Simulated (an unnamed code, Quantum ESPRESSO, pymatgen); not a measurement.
**How much do settings and programs move the PBEsol cell of Ba2MnMoO6?**

A determination of Ba2MnMoO6 (Zeitschrift fuer Naturforschung, Teil B. Anorganische Chemie, Organische Chemie 58 571 2003; from the Crystallography Open Database) has the symmetry Fm-3m by its coordinates and, in the standard setting, a = 8.1817 Å; the temperature isn't stated. Of 1 other database entry left by a screen for date, conditions and known doubts (one for each paper, copies merged, outliers from papers on other subjects dropped), 1 agrees within 0.3 % on the edges; its volume differs by -0.5 %. The runs start from another database entry of the same phase, one of these (a = 8.1680 Å). The calculations give a static lattice, without the thermal and zero-point expansion that the measured cell holds, so a cell somewhat smaller than measured can be the better one. The base settings aren't converged: a denser mesh moves the PBEsol volume by -0.4 %. Before PBEsol is judged against this, how far do numerical settings and the program move its result?

Calculated with the unnamed code; plane-wave DFT, scalar-relativistic, without spin-orbit coupling; levels PBEsol, program as each step says.

### Step 1. The structure

It takes space group Fm-3m (No. 225, cubic). The conventional cell has a = 8.168 Å, b = 8.168 Å, c = 8.168 Å, α = 90.00°, β = 90.00°, γ = 90.00°. Nearest to Ba lie 12 O at 2.89 Å. Mn has 6 O at 2.16 Å nearest. Nearest to Mo lie 6 O at 1.93 Å. Nearest to O lie 1 Mo at 1.93 Å and 1 Mn at 2.16 Å and 4 Ba at 2.89 Å. Farther neighbours and most contacts between anions are not listed.

As a file:

```cif
data_structure
_symmetry_space_group_name_H-M 'Fm-3m'
_symmetry_Int_Tables_number 225
_cell_length_a 8.1680
_cell_length_b 8.1680
_cell_length_c 8.1680
_cell_angle_alpha 90.000
_cell_angle_beta 90.000
_cell_angle_gamma 90.000
_cell_volume 544.94
loop_
_atom_site_label
_atom_site_type_symbol
_atom_site_symmetry_multiplicity
_atom_site_Wyckoff_symbol
_atom_site_fract_x
_atom_site_fract_y
_atom_site_fract_z
_atom_site_occupancy
Ba1 Ba 8 c 0.25000 0.75000 0.75000 1
Mn1 Mn 4 a 0.00000 0.00000 0.00000 1
Mo1 Mo 4 b 0.50000 0.00000 0.00000 1
O1 O 24 e 0.26430 0.00000 0.00000 1
```

### Step 2. PBEsol, the base run

The work starts with PBEsol at the base settings of this series. The cutoff is 420 eV.

input.yaml

```yaml
crystal:
  lattice:
    - [0.0, 4.084, 4.084]
    - [4.084, 0.0, 4.084]
    - [4.084, 4.084, 0.0]
  atoms:
    - { symbol: Ba, position: [0.25, 0.25, 0.25] }
    - { symbol: Ba, position: [0.75, 0.75, 0.75] }
    - { symbol: Mn, position: [0.0, 0.0, 0.0], spin: 4.0 }
    - { symbol: Mo, position: [0.5, 0.5, 0.5], spin: 1.0 }
    - { symbol: O, position: [0.7357, 0.2643, 0.2643] }
    - { symbol: O, position: [0.2643, 0.7357, 0.2643] }
    - { symbol: O, position: [0.2643, 0.7357, 0.7357] }
    - { symbol: O, position: [0.7357, 0.2643, 0.7357] }
    - { symbol: O, position: [0.2643, 0.2643, 0.7357] }
    - { symbol: O, position: [0.7357, 0.7357, 0.2643] }
magnetization:
  spin_polarized: true
kpoints:
  mp_grid: { grid: [6, 6, 6] }
scf:
  occupations: { method: fermi_dirac, width: 0.05 }
hamiltonian:
  xc: pbesol
  pseudopotentials: { kind: paw, paw: { folder: soft_1 }, xc_functional: pbe }
relax:
  f_tol: 0.01
  max_steps: 60
  cell: { stress_tol: 0.02 }
output:
  forces: true
  stress: true
  write_density: true
  write_potential: true
  elf: true
  volumetric_format: npy
```

Run with:

```bash
$ dft run input.yaml --threads 4 --pin off --max-ram 16384MiB --backend cpu --events-out ev --progress --plain --runs-dir out
```

Numbers of over 12 decimals in the logs are rounded to 6 here.

The log of the run:

```text
Engine: dft, aarch64-unknown-linux-gnu
Pseudopotentials: kind: paw
Pseudopotential: Ba, paw, valence charge 10, recommended cutoff 420 eV (normal), soft_1/Ba.paw
Pseudopotential: Mn, paw, valence charge 15, recommended cutoff 420 eV (normal), soft_1/Mn.paw
Pseudopotential: Mo, paw, valence charge 14, recommended cutoff 420 eV (normal), soft_1/Mo.paw
Pseudopotential: O, paw, valence charge 6, recommended cutoff 420 eV (normal), soft_1/O.paw
Functional definition: PBEsol
  exchange = pbesol_x
  correlation = pbesol_c
Crystal: 10 atoms, lattice volume = 136.235 Å³
Basis set: ecut = 420 eV, 2685 PW (Γ), exchange–correlation on 80×80×80 points (8 copies of the dense FFT grid, shifted against one another)
Bands: 55, of which v1, the nominal top of the filled ones, is band 43 counted from 1 (42 counted from 0)
Symmetry: 48 space group operations
Space group: Fm-3m (ITA 225), of the structure as read, at distance tolerance 5.1e-5 Å
Magnetic group: BNS 225.116 (UNI 1618), of the structure as read, at distance tolerance 5.1e-5 Å
k-points: 16 of 216
Non-local potential: Ba, projectors of the file, l = 0: 3, l = 1: 2, l = 2: 2, l = 3: 2
Non-local potential: Mn, projectors of the file, l = 0: 3, l = 1: 2, l = 2: 3, l = 3: 1
Non-local potential: Mo, projectors of the file, l = 0: 3, l = 1: 2, l = 2: 2, l = 3: 1
Non-local potential: O, projectors of the file, l = 0: 2, l = 1: 2, l = 2: 1
PAW form: soft (Blöchl's): semilocal exchange-correlation on the pseudo side does not see the compensation charge
PAW frozen core: Ba, regenerated for the run's functional, and the local potential with it (the file was generated under x = pbe(κ = 0.804, μ = 0.219515), c = pbe(β = 0.066725))
PAW frozen core: Mn, regenerated for the run's functional, and the local potential with it (the file was generated under x = pbe(κ = 0.804, μ = 0.219515), c = pbe(β = 0.066725))
PAW frozen core: Mo, regenerated for the run's functional, and the local potential with it (the file was generated under x = pbe(κ = 0.804, μ = 0.219515), c = pbe(β = 0.066725))
PAW frozen core: O, regenerated for the run's functional, and the local potential with it (the file was generated under x = pbe(κ = 0.804, μ = 0.219515), c = pbe(β = 0.066725))
PAW one-centre angular grid: Ba, 194 points (default); XC on 64 Gauss nodes
PAW one-centre angular grid: Mn, 590 points (default); XC on 64 Gauss nodes
PAW one-centre angular grid: Mo, 590 points (default); XC on 64 Gauss nodes
PAW one-centre angular grid: O, 110 points (default); XC on 64 Gauss nodes
Initial density: superposition of atomic densities (chi_scale 0.1, normalization cell, long waves kept (reshape's long-wave potential 0.01 eV rms))
Starting moments: Σ|m| = 5 μB on 2 of 10 sites
Initial wavefunctions: pseudopotential atomic-orbital guess
Functional: x = pbesol(κ = 0.804, μ = 0.123457), c = pbesol(β = 0.046)
SCF iter   1: F=—  HF=-23868.796443 eV  |F-HF|=—  |Δ(HF+E_count)|=         —  Δρ=8.40e-2 (↑8.40e-2 ↓4.39e-2)  dr2=3.83e1  dr2_m=8.86e-1  M=4.836 μB ∫|m|=4.840 μB  β_m=0.30  ethr=3.10e-3  ⟨swp⟩=11.3  Hψ=8653  notcnv=0  defer=2
Mixer restart at iter 1: flushing history
preconditioner: auto → Kerker (q_TF=auto, 2.522 Å⁻¹)  [metal: Δε(μ)=0.015 eV  Ē_g=11.463 eV  σ=0.050 eV  W_gap=0.07  n_scr=26 (ndim 8)  ℏωp=25.6 eV  f_vac=0.000  D(μ)=1.66/eV (n_scr^D=8)]
spin=Collinear: Kerker preconditioning applied to the charge; magnetization (m = ρ↑ − ρ↓) channel mixes plain (no charge-response kernel on spin).
SCF iter   2: F=—  HF=-23868.467930 eV  |F-HF|=—  |Δ(HF+E_count)|=   3.29e-1  Δρ=5.12e-2 (↑5.12e-2 ↓2.80e-2)  dr2=1.77e1  dr2_m=4.36e-1  M=4.912 μB ∫|m|=4.925 μB  β_m=0.52  ethr=3.10e-3  ⟨swp⟩=3.4  Hψ=3896  notcnv=0  defer=138
SCF iter   3: F=—  HF=-23865.782212 eV  |F-HF|=—  |Δ(HF+E_count)|=    2.69e0  Δρ=1.45e-2 (↑1.45e-2 ↓1.03e-2)  dr2=1.71e0  dr2_m=2.72e-2  M=4.971 μB ∫|m|=4.992 μB  β_m=0.55  ethr=3.10e-3  ⟨swp⟩=4.7  Hψ=4591  notcnv=0  defer=132
SCF iter   4: F=—  HF=-23865.435404 eV  |F-HF|=—  |Δ(HF+E_count)|=   3.47e-1  Δρ=1.04e-2 (↑1.04e-2 ↓6.78e-3)  dr2=3.36e-1  dr2_m=2.11e-2  M=4.810 μB ∫|m|=4.846 μB  β_m=0.78  ethr=2.01e-3  ⟨swp⟩=4.9  Hψ=3596  notcnv=0  defer=123
SCF iter   5: F=—  HF=-23865.791765 eV  |F-HF|=—  |Δ(HF+E_count)|=   3.56e-1  Δρ=3.63e-3 (↑3.01e-3 ↓3.63e-3)  dr2=5.28e-2  dr2_m=4.63e-3  M=4.706 μB ∫|m|=4.742 μB  β_m=0.77  ethr=3.96e-4  ⟨swp⟩=5.0  Hψ=3960  notcnv=0  defer=119
SCF iter   6: F=—  HF=-23865.790678 eV  |F-HF|=—  |Δ(HF+E_count)|=         —  Δρ=1.84e-3 (↑1.27e-3 ↓1.84e-3)  dr2=1.52e-2  dr2_m=1.41e-3  M=4.683 μB ∫|m|=4.726 μB  β_m=0.77  ethr=6.22e-5  ⟨swp⟩=2.1  Hψ=2812  notcnv=0  defer=117
Mixer restart at iter 6: flushing history
SCF iter   7: F=—  HF=-23865.789397 eV  |F-HF|=—  |Δ(HF+E_count)|=   1.28e-3  Δρ=1.88e-3 (↑1.88e-3 ↓8.25e-4)  dr2=4.59e-3  dr2_m=1.48e-3  M=4.719 μB ∫|m|=4.755 μB  β_m=0.89  ethr=1.79e-5  ⟨swp⟩=2.5  Hψ=2582  notcnv=0  defer=117
SCF iter   8: F=—  HF=-23865.789075 eV  |F-HF|=—  |Δ(HF+E_count)|=   3.22e-4  Δρ=8.47e-4 (↑8.47e-4 ↓3.91e-4)  dr2=2.18e-3  dr2_m=2.34e-4  M=4.699 μB ∫|m|=4.740 μB  β_m=0.80  ethr=5.40e-6  ⟨swp⟩=2.5  Hψ=3326  notcnv=0  defer=117
[...]
relax step   5: F+E_penalty+E_count = -23865.99393522 eV  Δ(F+E_penalty+E_count) = -6.130e-3 eV  max|allowed force component| = 3.618e-2 eV/Å  Δτ_max = 0.0165 Å  P = -0.309 GPa  Ω = 127.346 Å³  energy of the carried Pulay correction = +2.286e-2 eV  (12 SCF iters, dr2 threshold 1.00e-6 eV, accepted)
relax step   6: F+E_penalty+E_count = -23865.99476262 eV  Δ(F+E_penalty+E_count) = -8.274e-4 eV  max|allowed force component| = 1.680e-2 eV/Å  Δτ_max = 0.0018 Å  P = +0.148 GPa  Ω = 127.117 Å³  energy of the carried Pulay correction = +2.347e-2 eV  (10 SCF iters, dr2 threshold 2.38e-7 eV, accepted)
relax step   7: F+E_penalty+E_count = -23865.99462203 eV  Δ(F+E_penalty+E_count) = +1.406e-4 eV  max|allowed force component| = 1.890e-5 eV/Å  Δτ_max = 0.0005 Å  P = -0.001 GPa  Ω = 127.193 Å³  energy of the carried Pulay correction = +2.326e-2 eV  (8 SCF iters, dr2 threshold 5.44e-8 eV, accepted)
relax step   8: F+E_penalty+E_count = -23865.97670672 eV  Δ(F+E_penalty+E_count) = +1.792e-2 eV  max|allowed force component| = 1.327e-3 eV/Å  Δτ_max = 0.0000 Å  P = -0.191 GPa  Ω = 127.193 Å³  stress off target by 1.91e-1 GPa  SCF on the basis re-selected at this cell (its energy is not comparable with the rows above)  (14 SCF iters)
relax step   9: F+E_penalty+E_count = -23865.97750112 eV  Δ(F+E_penalty+E_count) = -7.944e-4 eV  max|allowed force component| = 5.275e-4 eV/Å  Δτ_max = 0.0012 Å  P = +0.001 GPa  Ω = 126.966 Å³  energy of the carried Pulay correction = +6.654e-4 eV  (9 SCF iters, dr2 threshold 9.13e-8 eV, accepted)
relax step  10: F+E_penalty+E_count = -23865.97684833 eV  Δ(F+E_penalty+E_count) = +6.528e-4 eV  max|allowed force component| = 5.884e-4 eV/Å  Δτ_max = 0.0000 Å  P = -0.004 GPa  Ω = 126.966 Å³  stress off target by 4.04e-3 GPa  SCF on the basis re-selected at this cell (its energy is not comparable with the rows above)  (10 SCF iters)
basis re-selected at this cell: Δ(F+E_penalty+E_count) = +6.528e-4 eV, ΔP = -0.005 GPa vs the last step (what re-selecting the basis moved, of the pressure what is left beyond the Pulay correction that the steps carried, after the strain that the cell walked since its last selection, with what the two solves' SCF thresholds leave and, on support functions, any second-order correction that the steps lacked; it is no m [...]
SCF converged after 10 iterations
Magnetization: 3.2779 μB (44.1389 up, 40.8611 down)
Absolute magnetization: 4.1175 μB (∫|ρ↑−ρ↓|, with the PAW one-centre terms)
Spin contamination: 0.4229 ħ² per cell (⟨S²⟩ above its minimum at these occupations)
Per-site moments (μB) at R_I (Å): [(-0.00349034, 1.163681), (-0.00349034, 1.163681), (3.095023, 0.838488), (-0.197150, 0.807056), (0.022954, 0.807056), (0.022954, 0.807056), (0.022954, 0.807056), (0.022954, 0.807056), (0.022954, 0.807056), (0.022954, 0.807056)]
Free energy (F): -23865.976848 eV
Harris-Foulkes:  -23865.976848 eV  (|F-HF|=0.00e0)
Internal energy: -23865.951583 eV  (E = F + TS)
E sigma→0 (E₀):  -23865.964215 eV
Entropy (-TS):   -0.025266 eV (-2.527 meV/atom)
Fermi energy:    13.226518 eV
--- Per-component energies (eV) ---
  E_band       = -334.336839
  E_kinetic    = 2067.805613
  E_local      = -6130.307778  (includes V_loc(G=0)·N_el)
  E_nonlocal   = 1111.801523
  E_hartree    = 2313.847179
  E_xc         = -1103.961824
  E_vxc        = -1163.259575  (∫ρ·V_xc dr)
  E_paw        = -15610.105784  (= ΣΔE_a)
  E_vpaw       = -848.075749  (= ΣTr[D̂ρ^β])
  E_aug_tail   = 0.004672  (compensation charges beyond the density's cutoff)
  E_ewald      = -6515.928737
  E_core_change = 0.893553  (= ΣΔE_core)
  E_smearing   = -0.025266  (= −TS)
  E_closure    = 0.000000  (closes the sum)
  Σ components = -23865.976848   (vs F -23865.976848, Δ=0.00e0)
--- Forces (eV/Å), atoms counted from 1 ---
  atom   1  Ba    -0.00000000    -0.00000000    -0.00000000
  atom   2  Ba     0.00000000     0.00000000     0.00000000
  atom   3  Mn     0.00000000     0.00000000    -0.00000000
  atom   4  Mo     0.00000000    -0.00000000    -0.00000000
  atom   5  O      0.00058843    -0.00000000     0.00000000
  atom   6  O     -0.00000000     0.00058843    -0.00000000
  atom   7  O     -0.00058843     0.00000000     0.00000000
  atom   8  O      0.00000000    -0.00058843     0.00000000
  atom   9  O      0.00000000    -0.00000000     0.00058843
  atom  10  O      0.00000000     0.00000000    -0.00058843
  max |Σ_I F_I| component: 2.67e-17 eV/Å
--- Stress (GPa, compression-positive) ---
       -0.004045       0.000000      -0.000000
       -0.000000      -0.004045      -0.000000
       -0.000000      -0.000000      -0.004045
  P = ⅓ Tr σ = -0.0040 GPa (-0.040 kbar)
--- Band table (eV; the first three rows and the last of 32) ---
  k-point 0 ↑: bands = [... 39 lower, 10.5127, 10.7216, 10.7216, 10.7216, 12.3051, 12.3051, 14.0988, 14.0988, ... 8 higher]
  k-point 1 ↑: bands = [... 39 lower, 10.6365, 10.8512, 10.8822, 10.8822, 12.6962, 12.6962, 14.0395, 14.0601, ... 8 higher]
  k-point 2 ↑: bands = [... 39 lower, 10.4169, 11.1623, 11.2891, 11.2891, 13.3537, 13.3537, 13.9001, 13.9504, ... 8 higher]
  k-point 15 ↓: bands = [... 39 lower, 10.5653, 12.9537, 13.8062, 14.1329, 14.5697, 14.6234, 14.7354, 15.1662, ... 8 higher]
--- Relaxed structure (8 steps of the walk, 8 accepted, 2 SCFs on fresh bases) ---
  F+E_penalty+E_count = -23865.97684833 eV   max|allowed force component| = 5.884e-4 eV/Å   (the final SCF, on the basis selected at the relaxed cell)
  cell:  # Å, volume = 126.9657 Å³
    - [0, 3.989197, 3.989197]
    - [3.989197, 0, 3.989197]
    - [3.989197, 3.989197, 0]
  atoms:
    - { symbol: Ba, position: [0.25, 0.25, 0.25] }
    - { symbol: Ba, position: [0.75, 0.75, 0.75] }
    - { symbol: Mn, position: [1.766739828083017e-18, 4.420168014662988e-19, -1.018098758932889e-18] }
    - { symbol: Mo, position: [0.5, 0.5, 0.5] }
    - { symbol: O, position: [0.745225, 0.254775, 0.254775] }
    - { symbol: O, position: [0.254775, 0.745225, 0.254775] }
    - { symbol: O, position: [0.254775, 0.745225, 0.745225] }
    - { symbol: O, position: [0.745225, 0.254775, 0.745225] }
    - { symbol: O, position: [0.254775, 0.254775, 0.745225] }
    - { symbol: O, position: [0.745225, 0.745225, 0.254775] }
```

Run time: 57 s. Hardware: 4 threads of Arm Neoverse V1, shared host; peak memory 0.68 GiB; 3.5 min of CPU time.

The PAW files were generated with PBE; the program regenerates their frozen core and local potential for this functional.

Relaxation path:

| step | energy less that of the first step (eV) | largest force component (eV/Å) | pressure (GPa) | volume (Å³) |
| --- | --- | --- | --- | --- |
| 1 | 0.0000 | 0.4402 | -2.64 | 136.23 |
| 2 | -0.0956 | 0.4760 | -0.18 | 132.29 |
| 3 | -0.1846 | 0.3343 | 0.78 | 128.17 |
| 4 | -0.1993 | 0.1610 | 0.43 | 125.66 |
| 5 | -0.2055 | 0.0362 | -0.31 | 127.35 |
| 6 | -0.2063 | 0.0168 | 0.15 | 127.12 |
| 7 | -0.2062 | 0.0000 | 0.00 | 127.19 |
| 8* | -0.1882 | 0.0013 | -0.19 | 127.19 |
| 9 | -0.1890 | 0.0005 | 0.00 | 126.97 |
| 10* | -0.1884 | 0.0006 | 0.00 | 126.97 |

Relaxation steps marked * repeat the geometry before them on a plane-wave basis chosen anew for their cell, so energy and pressure can jump there.

Forces are held to the 48 operations that the run works with; a distortion that breaks them can't arise in this run.

| conventional cell, symmetrised | before | after | change |
| --- | --- | --- | --- |
| a (Å) | 8.168 | 7.978 | -2.3 % |
| b (Å) | 8.168 | 7.978 | -2.3 % |
| c (Å) | 8.168 | 7.978 | -2.3 % |
| volume (Å³/atom) | 13.62 | 12.70 | -6.8 % |

The atoms that moved most (Å, as changes of fractional coordinates times the final cell):

| atom | dx | dy | dz | length |
| --- | --- | --- | --- | --- |
| O6 | 0.000 | -0.076 | 0.000 | 0.076 |
| O9 | 0.000 | 0.000 | -0.076 | 0.076 |
| O10 | 0.000 | 0.000 | 0.076 | 0.076 |
| O5 | -0.076 | 0.000 | 0.000 | 0.076 |
| O8 | 0.000 | 0.076 | 0.000 | 0.076 |
| O7 | 0.076 | 0.000 | 0.000 | 0.076 |

The relaxed structure:

```cif
data_structure
_symmetry_space_group_name_H-M 'P 1'
_symmetry_Int_Tables_number 1
_cell_length_a 5.6416
_cell_length_b 5.6416
_cell_length_c 5.6416
_cell_angle_alpha 60.000
_cell_angle_beta 60.000
_cell_angle_gamma 60.000
_cell_volume 126.97
loop_
_atom_site_label
_atom_site_type_symbol
_atom_site_fract_x
_atom_site_fract_y
_atom_site_fract_z
_atom_site_occupancy
Ba1 Ba 0.25000 0.25000 0.25000 1
Ba2 Ba 0.75000 0.75000 0.75000 1
Mn3 Mn 0.00000 0.00000 0.00000 1
Mo4 Mo 0.50000 0.50000 0.50000 1
O5 O 0.74522 0.25478 0.25478 1
O6 O 0.25478 0.74522 0.25478 1
O7 O 0.25478 0.74522 0.74522 1
O8 O 0.74522 0.25478 0.74522 1
O9 O 0.25478 0.25478 0.74522 1
O10 O 0.74522 0.74522 0.25478 1
```

Conventional cell: a = 7.9784 Å (-2.48 %); volume 12.697 Å³ an atom; total moment 3.28 μB a primitive cell.

PBEsol: volume error -7.3 %. Part of it may come from the ferromagnetic order that the start imposes.

### Step 3. PBEsol, k-mesh 4×4×4

This run takes the base input with another k-mesh, to see whether the cell has converged in Brillouin-zone sampling.

Changes to input.yaml since step 2:

```diff
@@ -19,3 +19,3 @@
 kpoints:
-  mp_grid: { grid: [6, 6, 6] }
+  mp_grid: { grid: [4, 4, 4] }
 scf:
@@ -32,5 +32 @@
   stress: true
-  write_density: true
-  write_potential: true
-  elf: true
-  volumetric_format: npy
```

The log of the run:

```text
[...]
Crystal: 10 atoms, lattice volume = 136.235 Å³
Basis set: ecut = 420 eV, 2685 PW (Γ), exchange–correlation on 80×80×80 points (8 copies of the dense FFT grid, shifted against one another)
Bands: 55, of which v1, the nominal top of the filled ones, is band 43 counted from 1 (42 counted from 0)
Symmetry: 48 space group operations
[...]
- { symbol: Mo, position: [0.5, 0.5, 0.5] }
    - { symbol: O, position: [0.745705, 0.254295, 0.254295] }
    - { symbol: O, position: [0.254295, 0.745705, 0.254295] }
    - { symbol: O, position: [0.254295, 0.745705, 0.745705] }
    - { symbol: O, position: [0.745705, 0.254295, 0.745705] }
    - { symbol: O, position: [0.254295, 0.254295, 0.745705] }
    - { symbol: O, position: [0.745705, 0.745705, 0.254295] }
[key lines of the parts left out:]
SCF converged after 11 iterations
Magnetization: 3.1691 μB (44.0846 up, 40.9154 down)
Free energy (F): -23865.949087 eV
Fermi energy:    13.173448 eV
P = ⅓ Tr σ = -0.0016 GPa (-0.016 kbar)
```

It took 55 s on 4 threads; peak memory 0.61 GiB.

Conventional cell: a = 7.9702 Å (-2.58 %); volume 12.658 Å³ an atom; total moment 3.17 μB a primitive cell.

PBEsol, k-mesh 4×4×4: volume error -7.6 %, against -7.3 % for PBEsol; the edges move by 0.10 % at most.

### Step 4. PBEsol, cutoff 600 eV

This run takes the base input with another plane-wave cutoff. Stress converges more slowly with the basis than energy does, so cells feel a low cutoff first.

Changes to input.yaml since step 3:

```diff
@@ -19,3 +19,3 @@
 kpoints:
-  mp_grid: { grid: [4, 4, 4] }
+  mp_grid: { grid: [6, 6, 6] }
 scf:
@@ -32 +32,3 @@
   stress: true
+basis:
+  ecutwfc: 600
```

The log of the run:

```text
[...]
Crystal: 10 atoms, lattice volume = 136.235 Å³
Basis set: ecut = 600 eV, 4573 PW (Γ), exchange–correlation on 96×96×96 points (8 copies of the dense FFT grid, shifted against one another)
Bands: 55, of which v1, the nominal top of the filled ones, is band 43 counted from 1 (42 counted from 0)
Symmetry: 48 space group operations
[...]
- { symbol: Mo, position: [0.500000, 0.500000, 0.500000] }
    - { symbol: O, position: [0.745282, 0.254718, 0.254718] }
    - { symbol: O, position: [0.254718, 0.745282, 0.254718] }
    - { symbol: O, position: [0.254718, 0.745282, 0.745282] }
    - { symbol: O, position: [0.745282, 0.254718, 0.745282] }
    - { symbol: O, position: [0.254718, 0.254718, 0.745282] }
    - { symbol: O, position: [0.745282, 0.745282, 0.254718] }
[key lines of the parts left out:]
SCF converged after 9 iterations
Magnetization: 3.2688 μB (44.1344 up, 40.8656 down)
Free energy (F): -23866.010838 eV
Fermi energy:    13.236369 eV
P = ⅓ Tr σ = -0.0036 GPa (-0.036 kbar)
```

It took 64 s on 4 threads; peak memory 0.86 GiB.

Conventional cell: a = 7.9768 Å (-2.50 %); volume 12.689 Å³ an atom; total moment 3.27 μB a primitive cell.

PBEsol, cutoff 600 eV: volume error -7.3 %, against -7.3 % for PBEsol; the edges move by 0.02 % at most.

[end of part 1 of 2]

[Logs are printed without paths, hosts, clocks, repeated set-up lines and the standing remarks that a program may print on its own settings, such as how far it seeks lower states.]

[Hosts, paths, dates, database ids (printed as entryN), source tags and the programs' standing remarks are cut or masked in the printed files.]

[Quantum ESPRESSO's closing line is left out.]

[This study's Quantum ESPRESSO runs used version 7.5.]
